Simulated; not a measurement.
# ZrO2 (P2_1/c): Si_O, q = 0, part 2 of 2

Aim: the structure, spin and electronic states of Si_O in ZrO2 (P2_1/c) with charge 0. The model is a cell of 96 host atoms with 1 O taken out and 1 Si put in.

Plane-wave PAW DFT, r2SCAN and PBEsol; relaxation and single points of a defect supercell.

So far. Step 2 (Geometry, r2SCAN): Among the atoms that came to bonding distance: O90–Si24 1.78 Å (from 2.85).

### Step 3. Single point on the relaxed structure

Level of this step: plane-wave PAW DFT, r2SCAN; single point of a neutral defect supercell on the structure relaxed with r2SCAN; PAW set soft_1.

The relaxed structure is kept and the sampling changed to a 2×2×2 shifted mesh. This run also reports how far each state near the gap is spread, and the spin density at the nuclei.

The sampling is now a 2×2×2 shifted mesh.

File q0_M2.point/input.yaml:

```yaml
crystal:
  checkpoint: "../q0_M2.relax.run"
  host: checkpoint
basis:
  ecutwfc: 500
  xc_grid: 2
hamiltonian:
  xc: r2scan
  pseudopotentials: { kind: paw, paw: { folder: soft_1 } }
kpoints:
  mp_grid: { grid: [2, 2, 2], shift: [0.5, 0.5, 0.5] }
magnetization:
  spin_polarized: true
  initial_magnetization: 2
  spin_locking: { lock_magnetization: hard }
scf:
  occupations: { method: fermi_dirac, width: 0.01 }
  max_iter: 60
output:
  forces: true
  eigenvalues: true
  charged_corrections:
    epsilon: [[5.41, 0.0, 0.17], [0.0, 5.46, 0.0], [0.17, 0.0, 5.06]]
    static_epsilon: [[24.57, 0.0, 1.56], [0.0, 22.75, 0.0], [1.56, 0.0, 17.9]]
    defect_position: [0.465398, 0.416844, 0.577988]
  eigenstates: { localisation: true }
  populations: true
  efg: {}
  band_densities: [{ bands: [v1, v1] }, { bands: [c1, c1] }]
  write_density: true
  write_potential: true
  volumetric_format: npy
  elf: true
checkpoint:
  read: "../q0_M2.relax.run"
  write: "../q0_M2.point.run"
  compress: false
  write_wavefunctions: false
  write_every: 100000
```

Command:

```console
$ dft run input.yaml --threads 4 --pin off --max-ram 15073MiB --backend cpu --events-out ev --progress --plain --runs-dir out
```

Numbers of over 12 decimals in the logs are rounded to 6 here.

What it wrote:

```text
[...]
crystal.checkpoint: the structure is that of <dir>, a `relax` run, at its step 19: its result, under r2scan at a charge of 0 e; 96 atoms read, 0 with a starting moment; crystal.structure_sha256 for this input is
Zr: output.efg is read without spin–orbit coupling, which moves field gradients at and beside such atoms by some per cent and up to a factor of two; PAW files take it under magnetization.noncollinear and magnetization.spin_orbit
[...]
Crystal: 96 atoms, lattice volume = 1132.759 Å³
Basis set: ecut = 500 eV, 28759 PW (Γ), exchange–correlation on 160×160×160 points (8 copies of the dense FFT grid, shifted against one another)
Bands: 480, of which v1, the nominal top of the filled ones, is band 383 counted from 1 (382 counted from 0)
Symmetry: 1 space group operations
[...]
k-points: 4 of 8 (time reversal used)
[...]
Stability of the state it starts from, as read at its close in the collinear treatment: not read, because the mixer in use, unlike msr1, does not test its closes by its own steps (another_mixer); its run was given moments
Starting moments: Σ|m| = 2 μB on 96 of 96 sites; this step starts from the density that it was given
[...]
SCF iter   7: F=-170886.896712 eV  HF=-170886.896712 eV  |F-HF|=5.97e-9  |Δ(HF+E_count)|=   4.05e-8  Δρ=1.25e-6 (↑1.16e-6 ↓1.25e-6)  dr2=7.81e-8  dr2_τ=7.57e-10  dr2_m=5.96e-10  M=2.000 μB ∫|m|=2.126 μB  ethr=1.31e-11  ⟨swp⟩=9.8  Hψ=22633  notcnv=0
SCF 1 converged in 7 iterations: F = -170886.896712 eV  dr2 = 7.81e-8
[...]
this state was not tested for a lower state beside it, because the mixer in use, unlike msr1, does not test its closes by its own steps (another_mixer; see scf.mixing.algorithm and scf.lower_state_search)
SCF converged after 7 iterations
Magnetization: 2.0000 μB (384.0000 up, 382.0000 down)
Absolute magnetization: 2.1382 μB (∫|ρ↑−ρ↓|, with the PAW one-centre terms)
[...]
Per-site moments (μB) at R_I (Å): [(0.057516, 0.843779), (0.00116653, 0.844397), (0.00407684, 0.850965), [... 93 left out ...]
Free energy (F): -170886.896712 eV
[...]
Internal energy: -170886.896712 eV  (E = F + TS)
E sigma→0 (E₀):  -170886.896712 eV
Fermi energy:    13.902610 (↑ 14.134412, ↓ 13.076306) eV
[...]
--- Forces (eV/Å), atoms counted from 1 ---
  atom   1  Zr    -0.00269812    -0.00298023     0.00405154
  atom   2  Zr    -0.00400105    -0.00148932     0.00902973
  [... 7 atoms left out ...]
  atom  10  O      0.00143510     0.01314242     0.00304964
  atom  11  O      0.00522935    -0.00347517     0.00252655
  [... 2 atoms left out ...]
  atom  14  Zr     0.00703529     0.00990662    -0.00647546
  [... 9 atoms left out ...]
  atom  24  Si     0.00577531    -0.00910462    -0.00372899
  [... 41 atoms left out ...]
  atom  66  O      0.01237553    -0.00961186     0.00047507
  [... 1 atom left out ...]
  atom  68  O     -0.00245500     0.00026012     0.00749366
  [... 8 atoms left out ...]
  atom  77  O      0.00447861     0.00969520    -0.00735187
  [... 10 atoms left out ...]
  atom  88  Zr    -0.01314056    -0.00241589     0.00540710
  [... 1 atom left out ...]
  atom  90  O     -0.00722086     0.00595295     0.00618591
  [... 6 atoms left out ...]
  max |Σ_I F_I| component: 4.37e-4 eV/Å
--- PAW observables at the nuclei: V_zz in 10²¹ V/m², potentials from the cell's mean, atoms counted from 1 ---
  atom   1  Zr V_zz =    +6.929516   η = 0.4464   by run symmetry: allowed
            electrostatic potential = -5924.851276 V   contact ρ = 508395.455340 e/Å³   contact ρ_s (e/Å³): all electrons +0.602266, valence +0.717305
  [... 16 lines on atoms farther from the defect left out ...]
  atom  10  O  V_zz =    +1.466968   η = 0.7416   by run symmetry: allowed
[...]
atom  11  O  V_zz =    -1.756975   η = 0.8764   by run symmetry: allowed
[...]
atom  14  Zr V_zz =    +8.083034   η = 0.3591   by run symmetry: allowed
[...]
atom  24  Si V_zz =    -8.418687   η = 0.2718   by run symmetry: allowed
[...]
atom  66  O  V_zz =    +1.092639   η = 0.7766   by run symmetry: allowed
[...]
atom  68  O  V_zz =    +1.724600   η = 0.2401   by run symmetry: allowed
[...]
atom  77  O  V_zz =    +1.100206   η = 0.7951   by run symmetry: allowed
[...]
atom  88  Zr V_zz =    -8.165551   η = 0.8276   by run symmetry: allowed
[...]
atom  90  O  V_zz =    +4.597936   η = 0.9589   by run symmetry: allowed
[...]
--- Band table (eV; the first three rows and the last of 8) ---
[...]
[... further k-points left out ...]
--- Löwdin populations: 96 sites ---
  site symbol       q [e]    m [muB]
     0     Zr     10.5756     0.1566
     1     Zr     10.4455     0.0033
  [... 7 atoms left out ...]
     9      O      6.7496     0.0272
    10      O      6.7046     0.0027
  [... 2 atoms left out ...]
    13     Zr     10.6787     0.2894
  [... 9 atoms left out ...]
    23     Si      3.8970     0.6063
  [... 41 atoms left out ...]
    65      O      6.7093     0.0020
  [... 1 atom left out ...]
    67      O      6.7333     0.0150
  [... 8 atoms left out ...]
    76      O      6.6978     0.0035
  [... 10 atoms left out ...]
    87     Zr     10.7516     0.3079
  [... 1 atom left out ...]
    89      O      6.7217     0.0867
  [... 6 atoms left out ...]
  spilling = 0.004260 (of n_electrons = 766.000000)
--- Band densities, each state counted as filled ---
  window                                       electrons  max residual (eV)  cut levels
  bands: [v1, v1]                    1.000000 + 1.000000             2.0e-4           0
  bands: [c1, c1]                    1.000000 + 1.000000             1.4e-4           0
```

Wall time 10 min (4 threads of Arm Neoverse V2, shared host); peak memory 12 GiB; 39 min of CPU time.

Reading the cycles: dr2 is the Hartree energy of the density residual (eV), the measure of convergence; HF is the Harris–Foulkes estimate of the energy, which meets the free energy F at convergence.

Under r2SCAN at a 2×2×2 shifted mesh the largest force component on this structure is 0.02 eV/Å.

From eigenstates.tsv, first k-point; energies on the run's zero. The participation number counts the atoms that a state is spread over, of 96; bands count from 0.

```tsv
spin	band	energy (eV)	occupation	participation	largest share on	share
down	376	9.752	1.00	50.1	O42	0.06
down	377	9.784	1.00	42.9	O65	0.04
down	378	9.860	1.00	28.2	O12	0.07
down	379	9.994	1.00	23.0	O42	0.07
down	380	10.026	1.00	18.9	O23	0.16
down	381	12.217	1.00	6.6	Si24	0.35
down	382	13.931	0.00	8.5	Si24	0.30
down	383	14.409	0.00	52.3	Zr88	0.06
down	384	14.495	0.00	58.3	Zr88	0.04
down	385	14.607	0.00	47.5	Zr87	0.06
down	386	14.664	0.00	40.6	Zr14	0.08
up	378	9.805	1.00	40.1	O42	0.06
up	379	9.944	1.00	19.4	O12	0.09
up	380	9.996	1.00	21.4	O42	0.07
up	381	11.957	1.00	6.5	Si24	0.35
up	382	12.674	1.00	5.8	Si24	0.38
up	383	13.864	1.00	10.4	Zr14	0.21
up	384	14.421	0.00	54.1	Zr14	0.05
up	385	14.484	0.00	45.9	Zr14	0.07
up	386	14.586	0.00	48.1	Zr14	0.05
up	387	14.599	0.00	34.1	Zr88	0.08
up	388	14.684	0.00	52.5	Zr63	0.04
```

Under r2SCAN at the first k-point of a 2×2×2 shifted mesh, the highest filled state is spin up, spread over 10 of 96 atoms, and the lowest empty one, 0.07 eV above it, is spin down, spread over 9 of 96 atoms.

Löwdin populations of the atoms near the centre, and their excess over far atoms of the same element, which can also hold differences between inequivalent host sites (the log counts sites from 0):

```tsv
atom	distance from the centre (Å)	electrons	excess
Si24	1.23	3.897	-
Zr14	2.19	10.679	0.227
Zr1	2.20	10.576	0.124
Zr88	2.32	10.752	0.300
O10	2.46	6.750	0.028
O77	2.63	6.698	-0.024
O90	2.71	6.722	0.000
O11	2.76	6.705	-0.017
```

The largest moments in the atoms' spheres: Zr88 0.13, Zr14 0.11, Si24 0.11, O90 0.07, Zr1 0.06, O43 0.05 μB.

Isotropic hyperfine couplings from the contact spin densities (Fermi contact term with core polarisation, no dipolar part), the largest:

```tsv
atom	isotope	distance from the centre (Å)	contact spin density (e/Å³)	A (MHz)
Si24	29Si	1.23	1.05	-69.0
Zr14	91Zr	2.19	1.86	-57.4
O90	17O	2.71	1.00	-45.0
O43	17O	3.03	0.572	-25.7
Zr1	91Zr	2.20	0.602	-18.6
Zr88	91Zr	2.32	0.591	-18.3
O21	17O	4.34	0.211	-9.5
O10	17O	2.46	0.209	-9.4
O68	17O	2.99	0.206	-9.3
O23	17O	3.10	0.164	-7.4
```

Spin density in the bc plane at fractional x = 0.465, through the centre, with atoms of O and Si within 0.45 Å of it.

Ten even steps from '0' (-1.56 × 1e-2 e/Å³) to '9' (9.21 × 1e-2 e/Å³), each cell a mean:
```
11111111111111111111111111111
11111111111111111111111111111
11111112321111111111111111111
11111111375111211111111111111
11111111253113332111111111111
11111111111235653111111111111
11111111234578862111111111111
11111111479997531132222211111
11111112489962232122222211111
11111111356520255211121111111
11111111233211365211111111111
11111111122112343211111111111
11111111111111221111111111111
11111111111111111111111111111
11111111111111111111111111111
11111111121111111111111111111
11111111111111111111111111111
11111111111111111111111111111
11111111111111111111111111111
11111111111111111111111111111
11111111111111111111111111111
11111111111111111111111111111
11111111111111111111111111111
11111111111111111111111111111
```
Columns run along b (10.5 Å), rows up along c (10.7 Å). Atoms in or near the plane, at fractional coordinates: O at (0.33, 0.33), O at (0.42, 0.08), O at (0.31, 0.85), Si at (0.50, 0.66), O at (0.83, 0.33), O at (0.92, 0.08), O at (0.83, 0.83), O at (0.92, 0.58).

Valence density in the bc plane at fractional x = 0.465, through the centre, with atoms of O and Si within 0.45 Å of it. It is the smooth field of the valence electrons, not physical close to the nuclei.

Ten steps, logarithmic in the rise over the least value, from '0' (0.0 e/Å³) to '9' (7.0 e/Å³), each cell a mean:
```
33331000112223334321000012233
45542113454323445542101233233
45542135887433445542124676433
33331136998532233321136998532
11111135786422222111136898521
00011223443223332222224665310
00123433222233333445432332110
00135654322333224567643222322
21235653322343234567643235765
31123432112234433344322257997
31111110001223332211100247996
22110000000122322100000124664
33432000001112333320000012233
45553101233223445431001333233
45553113577534445431124676433
23332124899743333321136998532
11111124798631111110136898521
00011123455420000011224565310
00123433332210000133333332110
10135554322332101245544322332
21235554334676421245544345775
31123332236898631133332257997
31111111135898521111111247996
22110000013565321110000124664
```
Columns run along b (10.5 Å), rows up along c (10.7 Å). Atoms in or near the plane, at fractional coordinates: O at (0.33, 0.33), O at (0.42, 0.08), O at (0.31, 0.85), Si at (0.50, 0.66), O at (0.83, 0.33), O at (0.92, 0.08), O at (0.83, 0.83), O at (0.92, 0.58).

ELF in the bc plane at fractional x = 0.465, through the centre, with atoms of O and Si within 0.45 Å of it. It is the smooth field of the valence electrons, not physical close to the nuclei.

Ten even steps from '_' (0.01) to '@' (0.85), each cell a mean:
```
..--**++::____..::..__......__::++**++::__________..::..__
::++%%%%++__..**%%##++::__....--##@@%%==____--++==::____..
::**%%%%==__==@@@@%%@@**......==%%@@%%==__::##@@@@%%==....
..==**++..__++@@##++%%%%::____::++**==..__++@@%%**%%%%::__
__....______--%%@@%%%%++..::--::..________==%%%%**%%%%==__
________......::++**==::==##%%**::....::....++%%%%%%**::__
____..==****--..__....==##%%%%++==++####++..__::::::..____
..__--##@@%%++::....==##%%**++--++%%@@@@%%--______::==++==
==__::##@@@@**::..::++%%%%**==--==##@@@@%%==____--%%@@@@%%
**..__--**##==..__::**%%@@@@%%**====**##**::__..##@@**##@@
**..____..::..____::++##@@@@@@%%==....::..____--%%@@####@@
::__....____________::==++++++--..____________..++%%%%%%**
..--****==..____......______....::==--..__________..::..__
::++%%%%**::__::++****::__..::::++##**--____--++++--____..
::**%%%%**....**@@@@@@##::..::--++##**::__--%%@@@@%%==....
..==**++--__::%%@@****@@++..__..==++--____++@@##++%%##::__
__....______::##@@##%%@@**..____....______==%%%%##@@%%==__
________....__::**%%%%**--__________........==##%%%%++::__
____..==**++::__....::..__________::++**==..__..::....____
..__--##@@%%==....__..==++++--__..++%%%%**--..____::==++==
==__::##@@%%==::....++@@@@@@##::__==%%%%**--....--%%@@@@%%
**..__--****--____--%%%%++%%%%==__..++**++..__..##@@****@@
**..____......____==%%%%##%%%%--______....____::%%@@####@@
::__..____________..++%%%%##==......__________..++##%%%%++
```
Columns run along b (10.5 Å), rows up along c (10.7 Å). Atoms in or near the plane, at fractional coordinates: O at (0.33, 0.33), O at (0.42, 0.08), O at (0.31, 0.85), Si at (0.50, 0.66), O at (0.83, 0.33), O at (0.92, 0.08), O at (0.83, 0.83), O at (0.92, 0.58).

### Step 4. Single point, PBEsol

PBEsol on the same structure is run to see how far the result rests on the functional, though not on the errors that semilocal functionals share; the sampling changes too, to one point at (¼, ¼, ¼), so differences hold both changes.

The sampling is now one point at (¼, ¼, ¼).

File q0_M2.pbesol/input.yaml:

```yaml
crystal:
  checkpoint: "../q0_M2.relax.run"
  host: checkpoint
basis:
  ecutwfc: 420
  xc_grid: 2
hamiltonian:
  xc: pbesol
  pseudopotentials: { kind: paw, paw: { folder: soft_1 }, xc_functional: pbe }
kpoints:
  mp_grid: { grid: [1, 1, 1], shift: [0.25, 0.25, 0.25] }
magnetization:
  spin_polarized: true
  initial_magnetization: 2
  spin_locking: { lock_magnetization: hard }
scf:
  occupations: { method: fermi_dirac, width: 0.01 }
  max_iter: 60
output:
  forces: true
  eigenvalues: true
  charged_corrections:
    epsilon: [[5.41, 0.0, 0.17], [0.0, 5.46, 0.0], [0.17, 0.0, 5.06]]
    static_epsilon: [[24.57, 0.0, 1.56], [0.0, 22.75, 0.0], [1.56, 0.0, 17.9]]
    defect_position: [0.465398, 0.416844, 0.577988]
checkpoint:
  write: "../q0_M2.pbesol.run"
  compress: false
  write_wavefunctions: false
  write_every: 100000
```

What it wrote:

```text
[...]
Crystal: 96 atoms, lattice volume = 1132.759 Å³
Basis set: ecut = 420 eV, 22157 PW (Γ), exchange–correlation on 144×144×144 points (8 copies of the dense FFT grid, shifted against one another)
Bands: 480, of which v1, the nominal top of the filled ones, is band 383 counted from 1 (382 counted from 0)
Symmetry: 1 space group operations
[...]
k-points: 1
[...]
Starting moments: Σ|m| = 2 μB on 96 of 96 sites
[...]
SCF iter   1: F=—  HF=-168245.413661 eV  |F-HF|=—  |Δ(HF+E_count)|=         —  Δρ=2.68e-2 (↑2.68e-2 ↓2.64e-2)  dr2=4.17e1  dr2_m=1.77e-1  M=2.000 μB ∫|m|=2.087 μB  β_m=0.30  ethr=3.10e-3  ⟨swp⟩=7.0  Hψ=3446  notcnv=0  defer=166
[...]
Fermi energy:    13.589472 (↑ 13.910733, ↓ 12.786971) eV
[...]
--- Forces (eV/Å), atoms counted from 1 ---
  atom   1  Zr    -0.07652297    -0.05161928    -0.21705455
  atom   2  Zr    -0.06442754     0.03854820     0.01615352
  [... 7 atoms left out ...]
  atom  10  O      0.12982965     0.00675486     0.05640067
  atom  11  O     -0.02320409     0.04541799    -0.01397217
  [... 2 atoms left out ...]
  atom  14  Zr    -0.14024207    -0.11526038     0.12179074
  [... 9 atoms left out ...]
  atom  24  Si    -0.33491677     0.16256207     0.12210180
  [... 41 atoms left out ...]
  atom  66  O     -0.11612153     0.10056794     0.02619002
  [... 1 atom left out ...]
  atom  68  O     -0.04044096     0.01244596     0.00079053
  [... 8 atoms left out ...]
  atom  77  O     -0.09732424    -0.07938021     0.10335815
  [... 10 atoms left out ...]
  atom  88  Zr     0.29507608     0.11573443    -0.11631873
  [... 1 atom left out ...]
  atom  90  O      0.05855285    -0.08005606    -0.00402640
  [... 6 atoms left out ...]
  max |Σ_I F_I| component: 4.83e-5 eV/Å
--- Band table (eV) ---
[...]
[key lines of the parts left out:]
SCF converged after 12 iterations
Magnetization: 2.0000 μB (384.0000 up, 382.0000 down)
Free energy (F): -168239.233996 eV
```

Wall time 1.7 min (4 threads); peak memory 4.9 GiB.

Under PBEsol at one point at (¼, ¼, ¼) the largest force component on this structure is 0.33 eV/Å, so it isn't at rest in these settings.

The largest moments in the atoms' spheres: Zr88 0.12, Si24 0.10, Zr14 0.09, O90 0.06, Zr1 0.05, O43 0.04 μB.

From the caveats of place-levels on the r2SCAN run of this state at a 2×2×2 shifted mesh, each cut to its opening words:

- charge 0 (2 μB): its alignment with the host at atomic sites is doubtful: the mean over the far sites moves by +0.0532 eV from their farther parts to their nearer, more than [...]
- charge 0 (2 μB): flagged: stability check not made

### Step 5. Results

| Property | Result |
| --- | --- |
| charge | 0 |
| total moment | 2.00 μB, locked in the input |
| energy over the lowest state of this charge, uncorrected | 0.63 eV |
| energy gained in the first finished relaxation of this state as set up | 8.86 eV, from the randomly displaced start |
| largest displacement from the ideal sites (r2SCAN) | 1.23 Å |
| neighbours of Si24 (r2SCAN) | O 1.78, Zr 2.47, O 2.59, Zr 2.64, O 2.71, Zr 2.81, Zr 2.82, O 2.84 Å |
| move of Si24 off its site | 1.23 Å |
| highest filled state at the first k-point | spin up, spread over 10 of 96 atoms |
| lowest empty state at the first k-point | 0.07 eV above it, spin down, spread over 9 of 96 atoms |
| largest contact hyperfine coupling | -69 MHz (29Si, Si24) |

At charge 0 the cell relaxes by 8.86 eV from its start (a figure that depends in part on that start) in its first finished relaxation; after the last one (r2SCAN) atoms stand up to 1.23 Å from the ideal sites; at the first k-point the highest filled state is spread over 10 of 96 atoms and the lowest empty one lies 0.07 eV above it. place-levels (r2SCAN) holds charge 0 at 0 μB (lowest) and 2 μB (0.63 eV over the lowest), and puts (0/−1) at 4.05 eV (no change of the lowest state) above the valence top, with a gap of 4.16 eV. Another run of this charge, with another spin or start, lies 0.63 eV lower under r2SCAN at a 2×2×2 shifted mesh, so this is not the ground state. The energy fell by 8.860 eV from the randomly displaced start; against the sites as typed, Si24 ends farthest off, by 1.23 Å. Si24 ends 1.23 Å from where it was put, so the defect's name tells the start alone. Limits: r2SCAN makes the gap too small and tends to spread out bound carriers.

[Logs are printed without paths, hosts, clocks, repeated set-up lines and the standing remarks that a program may print on its own settings, such as how far it seeks lower states.]

[Hosts, paths, dates, database ids (printed as entryN), source tags and the programs' standing remarks are cut or masked in the printed files.]

[A defect's name tells the site on which it was built; relaxed atoms can leave that site.]

[For some hosts the program warned that the k-mesh of the response run may be too coarse for force constants and the static dielectric constant; such warnings are not shown here.]
